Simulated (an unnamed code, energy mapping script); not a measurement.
# CaMn2As2: energy mapping under PBEsol, part 2 of 2

Aim: the exchange couplings of CaMn2As2 from the energies of a few collinear orders, and the ordering temperature that they give.

PBEsol; plane waves, collinear spin, no spin–orbit coupling.

So far. Step 5 (Order 4: compensated +−+−, cell B of 10 atoms): The run ends antiferromagnetic, 51.09 meV a magnetic atom below the parallel order of its cell (energies taken at zero occupation width, not the printed F). Step 6 (Run 5 (compensated +−−+; cell B, 10 atoms)): The run ends antiferromagnetic, 122.51 meV a magnetic atom below the parallel order of its cell (energies taken at zero occupation width, not the printed F).

In doubt: warnings of the run leave room for a lower electronic state (steps 7, 8, 9, 10), so energies may not be the lowest and differences between runs may mislead.

## Step 7: Parallel start in cell C (10 atoms)

The parallel order again, as the reference for this cell.

This run holds the same structure in another cell (b 6.929 → 4.000 Å, c 8.059 → 13.991 Å, α 115.5 → 90.0°, β 104.4 → 90.0°, γ 90.0 → 120.0°).

Input file input.yaml:

```yaml
crystal:
  lattice:
    - [4.000337713, 0.0, 0.0]
    - [-2.000168856, 3.464394083, 0.0]
    - [0.0, 0.0, 13.99107]
  atoms:
    - { symbol: Ca, position: [0.0, 0.0, 0.0] }
    - { symbol: Ca, position: [0.0, 0.0, 0.5] }
    - { symbol: Mn, position: [0.333333333, 0.666666667, 0.3079345], spin: 3.5 }
    - { symbol: Mn, position: [0.333333333, 0.666666667, 0.8079345], spin: 3.5 }
    - { symbol: Mn, position: [0.666666667, 0.333333333, 0.1920655], spin: 3.5 }
    - { symbol: Mn, position: [0.666666667, 0.333333333, 0.6920655], spin: 3.5 }
    - { symbol: As, position: [0.666666667, 0.333333333, 0.3645495] }
    - { symbol: As, position: [0.666666667, 0.333333333, 0.8645495] }
    - { symbol: As, position: [0.333333333, 0.666666667, 0.1354505] }
    - { symbol: As, position: [0.333333333, 0.666666667, 0.6354505] }
magnetization:
  spin_polarized: true
kpoints:
  mp_grid: { grid: [13, 13, 3] }
hamiltonian:
  xc: pbesol
scf:
  occupations: { method: fermi_dirac, width: 0.1 }
output:
  eigenvalues: true
```

Run with:

```
> dft run input.yaml --threads 8 --pin off --max-ram 61440MiB --backend cuda --events-out ev --progress --plain --runs-dir out --max-vram 78GiB
```

Numbers of over 12 decimals in the logs are rounded to 6 here.

What it wrote:

```text
[...]
Crystal: 10 atoms, lattice volume = 193.899 Å³
Basis set: ecut = 420 eV, 3815 PW (Γ)
Bands: 93, of which v1, the nominal top of the filled ones, is band 70 counted from 1 (69 counted from 0)
Symmetry: 24 space group operations
[...]
k-points: 56 of 507
[...]
Starting moments: Σ|m| = 14 μB on 4 of 10 sites
[...]
SCF 1 converged in 15 iterations: F = -38318.997929 eV  dr2 = 2.75e-10
[...]
SCF converged after 15 iterations
[...]
Free energy (F): -38318.997929 eV
[...]
Internal energy: -38318.739901 eV  (E = F + TS)
E sigma→0 (E₀):  -38318.868915 eV
Entropy (-TS):   -0.258028 eV (-25.803 meV/atom)
Fermi energy:    11.106811 eV
[...]
--- Band table (eV; the first three rows and the last of 112) ---
[...]
```

Elapsed: 3.9 s, on 1 × NVIDIA GB200 with 8 threads of Arm Neoverse V2, shared host; peak memory 1.2 GiB; 14 s of CPU time.

The run ends ferromagnetic. For each magnetic atom its energy differs from the parallel run of the first cell by 0.00 meV, an error that one common reference would have brought in.

## Step 8: Order 7: compensated +−+−, cell C of 10 atoms

This order reverses 0 of the 3 neighbours at 2.82 Å, 0 of the 6 neighbours at 4.00 Å and 0 of the 3 neighbours at 4.89 Å, counted for an average magnetic atom.

input.yaml, as its differences from that of step 7:

```diff
@@ -9,5 +9,5 @@
     - { symbol: Mn, position: [0.333333333, 0.666666667, 0.3079345], spin: 3.5 }
-    - { symbol: Mn, position: [0.333333333, 0.666666667, 0.8079345], spin: 3.5 }
+    - { symbol: Mn, position: [0.333333333, 0.666666667, 0.8079345], spin: -3.5 }
     - { symbol: Mn, position: [0.666666667, 0.333333333, 0.1920655], spin: 3.5 }
-    - { symbol: Mn, position: [0.666666667, 0.333333333, 0.6920655], spin: 3.5 }
+    - { symbol: Mn, position: [0.666666667, 0.333333333, 0.6920655], spin: -3.5 }
     - { symbol: As, position: [0.666666667, 0.333333333, 0.3645495] }
```

What it wrote:

```text
[...]
Crystal: 10 atoms, lattice volume = 193.899 Å³
Basis set: ecut = 420 eV, 3815 PW (Γ)
Bands: 93, of which v1, the nominal top of the filled ones, is band 70 counted from 1 (69 counted from 0)
Symmetry: 12 space group operations
[...]
k-points: 56 of 507
[...]
Starting moments: Σ|m| = 14 μB on 4 of 10 sites
[...]
SCF 1 converged in 15 iterations: F = -38319.123101 eV  dr2 = 2.99e-9
[...]
SCF converged after 15 iterations
[...]
Free energy (F): -38319.123101 eV
[...]
Internal energy: -38318.890447 eV  (E = F + TS)
E sigma→0 (E₀):  -38319.006774 eV
Entropy (-TS):   -0.232654 eV (-23.265 meV/atom)
Fermi energy:    11.101917 eV
[...]
--- Band table (eV; the first three rows and the last of 112) ---
[...]
```

The job ended after 3.5 s (1 × NVIDIA GB200 with 8 threads; peak memory 1.2 GiB; 14 s of CPU time).

The run ends antiferromagnetic, 34.46 meV a magnetic atom below the parallel order of its cell (energies taken at zero occupation width, not the printed F).

## Step 9: Run 8 (compensated +−−+; cell C, 10 atoms)

This order reverses 3 of the 3 neighbours at 2.82 Å, 0 of the 6 neighbours at 4.00 Å and 3 of the 3 neighbours at 4.89 Å, counted for an average magnetic atom.

input.yaml, as its differences from that of step 8:

```diff
@@ -10,4 +10,4 @@
     - { symbol: Mn, position: [0.333333333, 0.666666667, 0.8079345], spin: -3.5 }
-    - { symbol: Mn, position: [0.666666667, 0.333333333, 0.1920655], spin: 3.5 }
-    - { symbol: Mn, position: [0.666666667, 0.333333333, 0.6920655], spin: -3.5 }
+    - { symbol: Mn, position: [0.666666667, 0.333333333, 0.1920655], spin: -3.5 }
+    - { symbol: Mn, position: [0.666666667, 0.333333333, 0.6920655], spin: 3.5 }
     - { symbol: As, position: [0.666666667, 0.333333333, 0.3645495] }
```

What it wrote:

```text
[...]
Crystal: 10 atoms, lattice volume = 193.899 Å³
Basis set: ecut = 420 eV, 3815 PW (Γ)
Bands: 93, of which v1, the nominal top of the filled ones, is band 70 counted from 1 (69 counted from 0)
Symmetry: 12 space group operations
[...]
k-points: 56 of 507
[...]
Starting moments: Σ|m| = 14 μB on 4 of 10 sites
[...]
SCF 1 converged in 14 iterations: F = -38319.674090 eV  dr2 = 5.29e-8
[...]
SCF converged after 14 iterations
[...]
Free energy (F): -38319.674090 eV
[...]
Internal energy: -38319.498988 eV  (E = F + TS)
E sigma→0 (E₀):  -38319.586539 eV
Entropy (-TS):   -0.175102 eV (-17.510 meV/atom)
Fermi energy:    11.293497 eV
[...]
--- Band table (eV; the first three rows and the last of 112) ---
[...]
```

Run time: 3.5 s. Hardware: 1 × NVIDIA GB200 with 8 threads; peak memory 1.2 GiB.

The run ends antiferromagnetic, 179.41 meV a magnetic atom below the parallel order of its cell (energies taken at zero occupation width, not the printed F).

## Step 10: Uncompensated +++− start in cell C (10 atoms)

This order reverses 1.5 of the 3 neighbours at 2.82 Å, 0 of the 6 neighbours at 4.00 Å and 1.5 of the 3 neighbours at 4.89 Å, counted for an average magnetic atom.

input.yaml, as its differences from that of step 9:

```diff
@@ -9,5 +9,5 @@
     - { symbol: Mn, position: [0.333333333, 0.666666667, 0.3079345], spin: 3.5 }
-    - { symbol: Mn, position: [0.333333333, 0.666666667, 0.8079345], spin: -3.5 }
-    - { symbol: Mn, position: [0.666666667, 0.333333333, 0.1920655], spin: -3.5 }
-    - { symbol: Mn, position: [0.666666667, 0.333333333, 0.6920655], spin: 3.5 }
+    - { symbol: Mn, position: [0.333333333, 0.666666667, 0.8079345], spin: 3.5 }
+    - { symbol: Mn, position: [0.666666667, 0.333333333, 0.1920655], spin: 3.5 }
+    - { symbol: Mn, position: [0.666666667, 0.333333333, 0.6920655], spin: -3.5 }
     - { symbol: As, position: [0.666666667, 0.333333333, 0.3645495] }
```

What it wrote:

```text
[...]
Crystal: 10 atoms, lattice volume = 193.899 Å³
Basis set: ecut = 420 eV, 3815 PW (Γ)
Bands: 93, of which v1, the nominal top of the filled ones, is band 70 counted from 1 (69 counted from 0)
Symmetry: 6 space group operations
[...]
k-points: 56 of 507 (time reversal used)
[...]
Starting moments: Σ|m| = 14 μB on 4 of 10 sites
[...]
SCF 1 converged in 18 iterations: F = -38319.380289 eV  dr2 = 9.01e-9
[...]
SCF converged after 18 iterations
[...]
Free energy (F): -38319.380289 eV
[...]
Internal energy: -38319.170665 eV  (E = F + TS)
E sigma→0 (E₀):  -38319.275477 eV
Entropy (-TS):   -0.209623 eV (-20.962 meV/atom)
Fermi energy:    11.185055 eV
[...]
--- Band table (eV; the first three rows and the last of 112) ---
[...]
```

Wall time 4.3 s (1 × NVIDIA GB200 with 8 threads); peak memory 1.2 GiB; 17 s of CPU time.

The run ends ferrimagnetic, 101.64 meV a magnetic atom below the parallel order of its cell (energies taken at zero occupation width, not the printed F).

## Step 11: The fit

Each energy difference is a sum of couplings weighted by the pairs that the order reverses. A few near shells are fitted to the differences by least squares. Energies are those extrapolated to zero occupation width, not the free energies F.

The orders side by side; each is measured from the parallel order in the same cell and on the same mesh:

```tsv
order	atoms	energy (meV a magnetic atom)	moments (μB)	moments kept as typed	opposed neighbours at 2.82, 4.00, 4.89 Å
parallel in cell A	5	0.00	2.49	yes	0, 0, 0
compensated +− in cell A	5	-194.63	3.11	yes	3, 0, 3
parallel in cell B	10	0.00	2.49	yes	0, 0, 0
compensated +−+− in cell B	10	-51.09	2.87	yes	1, 4, 3
compensated +−−+ in cell B	10	-122.51	3.12	yes	2, 4, 0
parallel in cell C	10	0.00	2.49	yes	0, 0, 0
compensated +−+− in cell C	10	-34.46	2.55	yes	0, 0, 0
compensated +−−+ in cell C	10	-179.41	3.12	yes	3, 0, 3
uncompensated +++− in cell C	10	-101.64	2.54 to 3.12	yes	1.5, 0, 1.5
```

Couplings from the energies, with E = −Σ J e·e over ordered pairs:

```tsv
pair	distance (Å)	neighbours	J (meV)
Mn–Mn	2.82	3	-31.2
Mn–Mn	4.00	6	2.50
Mn–Mn	4.89	3	2.89
Mn–Mn	5.85	3	-4.13
Mn–Mn	7.00	2	-2.39
```

These orders cannot tell some unfitted shells from fitted ones: the value at 2.82 Å holds J(2.82) + 2 J(6.32) + J(7.09), the value at 4.00 Å holds J(4.00) + J(6.93), the value at 4.89 Å holds J(4.89) − J(7.09) and the value at 5.85 Å holds J(5.85) + J(7.09); other unfitted shells add to the values wholly or in part. No temperature is drawn.

Limits of this fit: moments change by up to 25 % between orders.

## Step 12: Summary of results

| Property | Result |
| --- | --- |
| lowest order tried | compensated +− in cell A |
| largest fitted value (a combination of shells), Mn–Mn at 2.82 Å | -31.2 meV |

What this shows: Of the orders tried, CaMn2As2 prefers the order “compensated +− in cell A” under PBEsol, with 3 of 3 neighbours at 2.82 Å, 0 of 6 neighbours at 4.00 Å and 3 of 3 neighbours at 4.89 Å opposed. The largest fitted value is -31 meV, at 2.82 Å. It is a combination of shells that these orders cannot split, so neither its size nor its sign can be laid on that pair alone. The orders also reverse pairs at 6.32, 6.93 and 7.09 Å, which are not fitted, so the fitted values hold their part too. No fitted order reverses the pairs at 8.00 Å, so their coupling is unknown and is set to zero in the model. The 6 differences hold only 5 independent equations for a pair model, so the fit of 5 couplings has none to spare and its small miss tests the pair form alone. In the fitted orders moments change by up to 25 % against the parallel run of the same cell, so a model of fixed spins is doubtful here. Every order is gapless on its mesh at this level. In a metal exchange reaches farther, and a short model of fixed moments is less apt. With a near shell that the orders cannot separate, no temperature is given.

[Logs and program files are shortened in this print: banners, set-up blocks, solver, clock and traceback lines can be left out without a mark of their own.]

[Logs are printed without paths, hosts, clocks, repeated set-up lines and the standing remarks that a program may print on its own settings, such as how far it seeks lower states.]

[Hosts, paths, dates, database ids (printed as entryN), source tags and the programs' standing remarks are cut or masked in the printed files.]

[Where a cell is said to come from a database of computed structures, the database is the Materials Project.]
